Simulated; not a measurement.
# Charge state +1 of B_i (6-fold void) in BP (F-43m), part 2 of 2

Wanted: the geometry of B_i (6-fold void) at charge +1 in BP (F-43m), and the states that it brings. We take a cell of 54 host atoms with 1 B put in.

Plane-wave PAW DFT, r2SCAN; relaxation and single points of a defect supercell at fixed charge in a uniform background.

So far: Set-up; Relaxation, r2SCAN.

### 3. Single point on the relaxed structure

Level of this step: plane-wave PAW DFT, r2SCAN; single point of a charged defect supercell on the structure relaxed with r2SCAN.

This run also reports how far each state near the gap is spread.

Contents of qp1.point/input.yaml:

```yaml
crystal:
  checkpoint: "../qp1.relax.run"
  host: checkpoint
total_charge: 1
basis:
  ecutwfc: 500
  xc_grid: 2
hamiltonian:
  xc: r2scan
kpoints:
  mp_grid: { grid: [2, 2, 2], shift: [0.5, 0.5, 0.5] }
scf:
  occupations: { method: fixed }
  max_iter: 100
output:
  forces: true
  eigenvalues: true
  charged_corrections:
    epsilon: 9.31
    static_epsilon: 9.42
    defect_position: [0.791667, 0.125, 0.291667]
  eigenstates: { localisation: true }
  populations: true
  band_densities: [{ bands: [v1, v1] }, { bands: [c1, c1] }]
  write_density: true
  write_potential: true
  volumetric_format: npy
checkpoint:
  read: "../qp1.relax.run"
  write: "../qp1.point.run"
  compress: false
  write_wavefunctions: false
  write_every: 100000
```

Command:

```
$ dft run input.yaml --threads 4 --pin off --max-ram 7536MiB --backend cpu --events-out ev --progress --plain --runs-dir out
```

Numbers of over 12 decimals in the logs are rounded to 6 here.

The program printed:

```text
[...]
crystal.checkpoint: the structure is that of <dir>, a `relax` run, at its step 6: its result, under r2scan at a charge of 1 e; 55 atoms read, 0 with a starting moment; crystal.structure_sha256 for this input is
[...]
Crystal: 55 atoms, lattice volume = 630.197 Å³
Basis set: ecut = 500 eV, 16049 PW (Γ), exchange–correlation on 144×144×144 points (8 copies of the dense FFT grid, shifted against one another)
Bands: 164, of which v1, the nominal top of the filled ones, is band 109 counted from 1 (108 counted from 0)
Symmetry: 1 space group operations
[...]
k-points: 4 of 8 (time reversal used)
[...]
SCF iter   1: F=—  HF=-24911.008825 eV  |F-HF|=—  |Δ(HF+E_count)|=         —  Δρ=1.06e-6  dr2=5.42e-9  dr2_τ=1.03e-10  ethr=7.90e-12  ⟨swp⟩=3.0  Hψ=1528  notcnv=0
[...]
SCF iter   2: F=-24911.008825 eV  HF=-24911.008825 eV  |F-HF|=1.63e-9  |Δ(HF+E_count)|=   2.59e-9  Δρ=6.70e-7  dr2=2.22e-9  dr2_τ=4.07e-11  ethr=2.49e-12  ⟨swp⟩=8.0  Hψ=2893  notcnv=0
SCF 1 converged in 2 iterations: F = -24911.008825 eV  dr2 = 2.22e-9
[...]
SCF converged after 2 iterations
Free energy (F): -24911.008825 eV
[...]
Internal energy: -24911.008825 eV  (E = F + TS)
E sigma→0 (E₀):  -24911.008825 eV
Fermi energy:    9.909429 eV
[...]
--- Forces (eV/Å), atoms counted from 1 ---
  atom   1  B     -0.00218916    -0.00183501     0.00932267
  atom   2  P      0.00988836    -0.00474921     0.00313038
  atom   3  B     -0.00028808     0.00801951    -0.01206299
  [... 16 atoms left out ...]
  atom  20  P      0.01195676     0.00788254     0.00191613
  [... 1 atom left out ...]
  atom  22  P      0.00799699    -0.00147170    -0.00668908
  [... 15 atoms left out ...]
  atom  38  P     -0.00162986    -0.00283963     0.00935409
  atom  39  B      0.00404111     0.00500267     0.00610145
  [... 1 atom left out ...]
  atom  41  B     -0.00111182     0.00231700     0.00068407
  atom  42  P      0.00390002    -0.00223686    -0.00330198
  [... 2 atoms left out ...]
  atom  45  B      0.00102530    -0.00309911    -0.00730523
  [... 4 atoms left out ...]
  atom  50  P     -0.00190056     0.00165364    -0.00352665
  [... 4 atoms left out ...]
  atom  55  B     -0.00797345    -0.00969780     0.01118625
  max |Σ_I F_I| component: 2.06e-3 eV/Å
--- Charged-cell corrections in eV (Makov–Payne, q = +1.000 e, ε = 9.310 of the electrons, 9.420 with the ions) ---
[...]
E_corr1          = +0.260527  (monopole, q²α_M/2εL)
  F Makov-Payne    = n/a  (the rows are of the electrons' constant alone; dft place-levels tells what screens the charge)
[...]
--- Band table (eV) ---
[...]
[... further k-points left out ...]
--- Löwdin populations: 55 sites ---
  site symbol       q [e]
     0      B      3.7026
     1      P      4.2341
     2      B      3.5398
  [... 16 atoms left out ...]
    19      P      4.0766
  [... 1 atom left out ...]
    21      P      4.2169
  [... 15 atoms left out ...]
    37      P      4.0789
    38      B      3.5402
  [... 1 atom left out ...]
    40      B      3.6880
    41      P      4.2131
  [... 2 atoms left out ...]
    44      B      3.5392
  [... 4 atoms left out ...]
    49      P      4.0766
  [... 4 atoms left out ...]
    54      B      3.4311
  spilling = 0.008972 (of n_electrons = 218.000000)
--- Band densities, each state counted as filled ---
  window                                       electrons  max residual (eV)  cut levels
  bands: [v1, v1]                               2.000000             3.5e-9           0
  bands: [c1, c1]                               2.000000             1.2e-5           0
```

It took 29 s on 4 threads of Arm Neoverse V1, shared host; peak memory 2.6 GiB; 1.9 min of CPU time.

From eigenstates.tsv, first k-point; energies on the run's zero. The participation number counts the atoms that a state is spread over, of 55; bands count from 0.

```
spin  band  energy (eV)  occupation  participation  largest share on  share
both   103        8.090        2.00           53.7               P10   0.02
both   104        8.156        2.00           51.4               B25   0.03
both   105        8.340        2.00           53.1               B31   0.02
both   106        8.981        2.00           42.2               B55   0.09
both   107        9.133        2.00           53.2               B31   0.02
both   108        9.281        2.00           13.3               B55   0.25
both   109       10.356        0.00           19.6               B55   0.15
both   110       10.957        0.00           37.8               P20   0.06
both   111       10.962        0.00           43.0               P38   0.07
both   112       11.348        0.00           51.6               B33   0.03
both   113       11.455        0.00           48.3               P20   0.03
```

Under r2SCAN at the first k-point of a 2×2×2 shifted mesh, the highest filled state is spread over 13 of 55 atoms, and the lowest empty one, 1.08 eV above it, is spread over 20 of 55 atoms.

Löwdin populations of the atoms near the centre, and their excess over far atoms of the same element, which can also hold differences between inequivalent host sites (the log counts sites from 0):

```
atom  distance from the centre (Å)  electrons  excess
 B55                          0.05      3.431  -0.247
 B45                          1.86      3.539  -0.139
  B3                          1.87      3.540  -0.138
 B39                          1.87      3.540  -0.138
 P20                          1.93      4.077  -0.148
 P38                          1.93      4.079  -0.146
 P50                          1.94      4.077  -0.148
 P42                          2.97      4.213  -0.012
```

Smooth density of the highest filled band in the ab plane at fractional z = 0.292, through the centre, with atoms of P and B within 0.45 Å of it.

Values in units of 1e-2 Å⁻³, 13 rows by 16 columns, each cell a mean:
```
0.5 0.5 0.7 0.3 0.1 0.1 0.1 0.1 0.2 0.5 0.5 0.5 0.4 0.1 0.2 0.3
0.1 0.1 0.4 0.4 0.1 0.0 0.0 0.0 0.1 0.2 0.4 0.2 0.1 0.2 0.3 0.3
0.6 0.1 0.1 0.2 0.2 0.1 0.0 0.0 0.0 0.1 0.2 0.1 0.0 0.1 0.5 1.4
1.4 0.4 0.1 0.0 0.1 0.2 0.1 0.0 0.0 0.0 0.1 0.2 0.1 0.0 0.3 1.2
0.2 0.2 0.1 0.0 0.0 0.1 0.2 0.1 0.1 0.1 0.1 0.2 0.1 0.1 0.1 0.1
0.1 0.1 0.1 0.1 0.0 0.0 0.1 0.2 0.3 0.2 0.2 0.1 0.1 0.1 0.1 0.1
0.1 0.1 0.1 0.2 0.1 0.1 0.0 0.1 0.3 0.6 0.6 0.2 0.0 0.0 0.1 0.1
0.2 0.1 0.1 0.1 0.1 0.3 0.5 0.1 0.1 0.3 0.6 0.4 0.1 0.0 0.3 0.3
0.7 0.2 0.1 0.1 0.1 0.4 1.6 1.0 0.2 0.2 0.8 1.1 0.3 0.1 0.6 1.5
1.0 0.3 0.1 0.1 0.1 0.2 0.7 1.1 0.6 0.2 0.3 0.6 0.3 0.1 0.3 1.1
0.1 0.1 0.1 0.1 0.1 0.1 0.1 0.1 0.2 0.2 0.2 0.9 2.6 0.9 0.2 0.1
0.3 0.1 0.0 0.0 0.1 0.1 0.0 0.0 0.1 0.2 0.4 0.6 4.1 3.6 0.4 0.4
1.0 0.4 0.3 0.1 0.1 0.2 0.2 0.1 0.2 0.3 0.7 1.1 0.5 0.8 0.3 1.0
```
Columns run along a (9.6 Å), rows up along b (9.6 Å). Atoms in or near the plane, at fractional coordinates: P at (0.25, 0.25), B at (0.99, 0.00), P at (0.25, 0.58), B at (0.00, 0.33), P at (0.25, 0.92), B at (0.00, 0.66), P at (0.58, 0.25), B at (0.33, 0.00), P at (0.58, 0.58), B at (0.33, 0.33), P at (0.58, 0.92), B at (0.33, 0.66), P at (0.92, 0.26), B at (0.67, 0.00) and more.

Smooth density of the lowest empty band in the ab plane at fractional z = 0.292, through the centre, with atoms of P and B within 0.45 Å of it.

Values in Å⁻³, 13 rows by 16 columns, each cell a mean:
```
0.027 0.007 0.024 0.026 0.006 0.008 0.009 0.004 0.016 0.027 0.012 0.019 0.033 0.029 0.019 0.037
0.021 0.005 0.011 0.024 0.005 0.005 0.009 0.007 0.004 0.013 0.022 0.005 0.012 0.032 0.025 0.029
0.008 0.004 0.003 0.006 0.003 0.005 0.008 0.008 0.008 0.005 0.006 0.005 0.002 0.003 0.009 0.016
0.040 0.012 0.004 0.002 0.002 0.007 0.010 0.008 0.008 0.009 0.007 0.003 0.002 0.003 0.009 0.038
0.009 0.005 0.003 0.002 0.001 0.002 0.005 0.003 0.003 0.004 0.007 0.004 0.001 0.003 0.004 0.007
0.006 0.004 0.006 0.007 0.002 0.002 0.002 0.005 0.014 0.017 0.013 0.004 0.002 0.002 0.003 0.008
0.008 0.006 0.006 0.009 0.003 0.003 0.003 0.004 0.010 0.025 0.023 0.006 0.002 0.003 0.005 0.006
0.004 0.005 0.006 0.005 0.002 0.010 0.012 0.004 0.005 0.007 0.010 0.010 0.006 0.002 0.009 0.014
0.031 0.005 0.007 0.009 0.003 0.018 0.046 0.012 0.016 0.036 0.027 0.025 0.033 0.027 0.008 0.036
0.021 0.013 0.005 0.006 0.005 0.008 0.023 0.015 0.014 0.038 0.016 0.008 0.012 0.032 0.026 0.011
0.011 0.003 0.004 0.003 0.002 0.003 0.004 0.003 0.020 0.044 0.010 0.040 0.059 0.031 0.019 0.043
0.029 0.004 0.002 0.002 0.002 0.002 0.002 0.002 0.006 0.030 0.023 0.025 0.066 0.069 0.019 0.024
0.027 0.009 0.008 0.007 0.004 0.005 0.004 0.005 0.008 0.007 0.023 0.020 0.018 0.033 0.014 0.011
```
Columns run along a (9.6 Å), rows up along b (9.6 Å). Atoms in or near the plane, at fractional coordinates: P at (0.25, 0.25), B at (0.99, 0.00), P at (0.25, 0.58), B at (0.00, 0.33), P at (0.25, 0.92), B at (0.00, 0.66), P at (0.58, 0.25), B at (0.33, 0.00), P at (0.58, 0.58), B at (0.33, 0.33), P at (0.58, 0.92), B at (0.33, 0.66), P at (0.92, 0.26), B at (0.67, 0.00) and more.

Electrostatic potential energy in the ab plane at fractional z = 0.292, through the centre, with atoms of P and B within 0.45 Å of it. With pseudopotentials it is smooth inside the atoms' cores, unlike the true potential.

Ten even steps from '_' (-50 eV) to '@' (12 eV), each cell a mean:
```
++++##%%**--==####++==##%%**--==##%%**++##%%**++++####
%%%%%%%%++____::**%%%%%%%%++..__::**%%%%%%%%**::__--##
%%@@@@@@##::____==%%@@@@@@##--____==%%@@@@@@##--____==
%%@@@@@@@@##==::==%%@@@@@@@@##==::==##@@@@@@@@##==--++
%%@@@@@@@@@@%%####%%@@@@@@@@@@%%####%%@@@@@@@@@@%%####
%%@@@@@@@@@@@@%%##%%@@@@@@@@@@@@%%##%%@@@@@@@@@@@@%%##
==##@@@@@@@@@@##====##@@@@@@@@@@%%====**@@@@@@@@@@%%++
..--##%%%%%%%%%%==..--##%%%%%%%%%%==..--##%%%%%%%%%%++
++==##%%**--==####++==##%%**====####++==**%%**--==####
%%%%%%%%++..__::**%%%%%%%%++..__::##%%%%%%%%++..__::**
%%@@@@@@##::____==%%@@@@@@##--____==%%@@@@@@##::____==
%%@@@@@@@@##==::==%%@@@@@@@@##==::==##@@@@@@@@##==::==
%%@@@@@@@@@@%%####%%@@@@@@@@@@%%####%%@@@@@@@@@@%%####
%%@@@@@@@@@@@@%%##%%@@@@@@@@@@@@%%%%%%@@@@@@@@@@@@%%##
==##@@@@@@@@@@##====##@@@@@@@@@@%%++++##@@@@@@@@@@%%++
..--##%%%%%%%%%%++::--##%%%%%%%%%%++::==##%%%%%%%%%%++
++==##%%**--==####++==##%%**==++####++==##%%**==++####
%%%%%%%%++..__::**%%%%%%%%**..__--##%%##%%%%**::__::##
%%@@@@@@##::____==%%@@@@@@##--__..++%%%%##%%##==____==
%%@@@@@@@@##==::==##@@@@@@@@##++--++##**----**##++--++
%%@@@@@@@@@@%%####%%@@@@@@@@@@%%##%%%%##::__..**%%####
%%@@@@@@@@@@@@%%##%%@@@@@@@@@@@@%%##%%%%++..__++%%%%##
==##@@@@@@@@@@##==--**@@@@@@@@@@%%++==**%%##++**%%##++
::==%%%%%%%%%%%%==..--##%%%%%%%%%%++::--##%%%%##%%%%++
```
Columns run along a (9.6 Å; values clipped at the 3rd and 97th percentile), rows up along b (9.6 Å). Atoms in or near the plane, at fractional coordinates: P at (0.25, 0.25), B at (0.99, 0.00), P at (0.25, 0.58), B at (0.00, 0.33), P at (0.25, 0.92), B at (0.00, 0.66), P at (0.58, 0.25), B at (0.33, 0.00), P at (0.58, 0.58), B at (0.33, 0.33), P at (0.58, 0.92), B at (0.33, 0.66), P at (0.92, 0.26), B at (0.67, 0.00) and more.

From the caveats of place-levels on the r2SCAN run of this state at a 2×2×2 shifted mesh, each cut to its opening words:

- charge +1: it parts from the run at its places by a charge that spreads by about 1.9 Å along one vector (1.4 Å or more is wide), by the spins about the atoms, where the [...]
- charge +1: its alignment with the host at atomic sites is doubtful: the mean over the far sites moves by -0.1043 eV from their farther parts to their nearer, more than [...]

### 4. Results

| Property | Result |
| --- | --- |
| charge | +1 |
| total moment | none, the run has no spin polarisation |
| energy gained in the first finished relaxation of this state as set up | 1.99 eV, from the start as set up |
| largest displacement from the places given at the start | 0.11 Å |
| neighbours of B55 | B 1.86, B 1.86, B 1.86, P 1.94, P 1.94, P 1.94 Å |
| highest filled state at the first k-point | spread over 13 of 55 atoms |
| lowest empty state at the first k-point | 1.08 eV above it, spread over 20 of 55 atoms |

In words: At charge +1 the cell relaxes by 1.99 eV from its start (a figure that depends in part on that start) in its first finished relaxation; after the last one (r2SCAN) atoms stand up to 0.11 Å from the places given at the start; at the first k-point the highest filled state is spread over 13 of 55 atoms and the lowest empty one lies 1.08 eV above it. place-levels (r2SCAN) holds charge +1 at 0 μB (lowest) and 2 μB (0.42 eV over the lowest), and puts (+2/+1) at -0.28 eV (no change of the lowest state) and (+1/0) at 1.01 eV above the valence top, with a gap of 1.41 eV. The energy fell by 1.991 eV from the randomly displaced start; against the sites as typed, P38 ends farthest off, by 0.11 Å, once the mean shift is taken out. Against a neutral run at the same places, place-levels reads the difference in charge as wide (1.94 Å where it is widest against the cell, wide from 1.36 Å); the carrier so read can be that of either run. Keep in mind: r2SCAN makes the gap too small and tends to spread out bound carriers.

[Logs are printed without paths, hosts, clocks, repeated set-up lines and the standing remarks that a program may print on its own settings, such as how far it seeks lower states.]

[Hosts, paths, dates, database ids (printed as entryN), source tags and the programs' standing remarks are cut or masked in the printed files.]

[A defect's name tells the site on which it was built; relaxed atoms can leave that site.]

[For some hosts the program warned that the k-mesh of the response run may be too coarse for force constants and the static dielectric constant; such warnings are not shown here.]
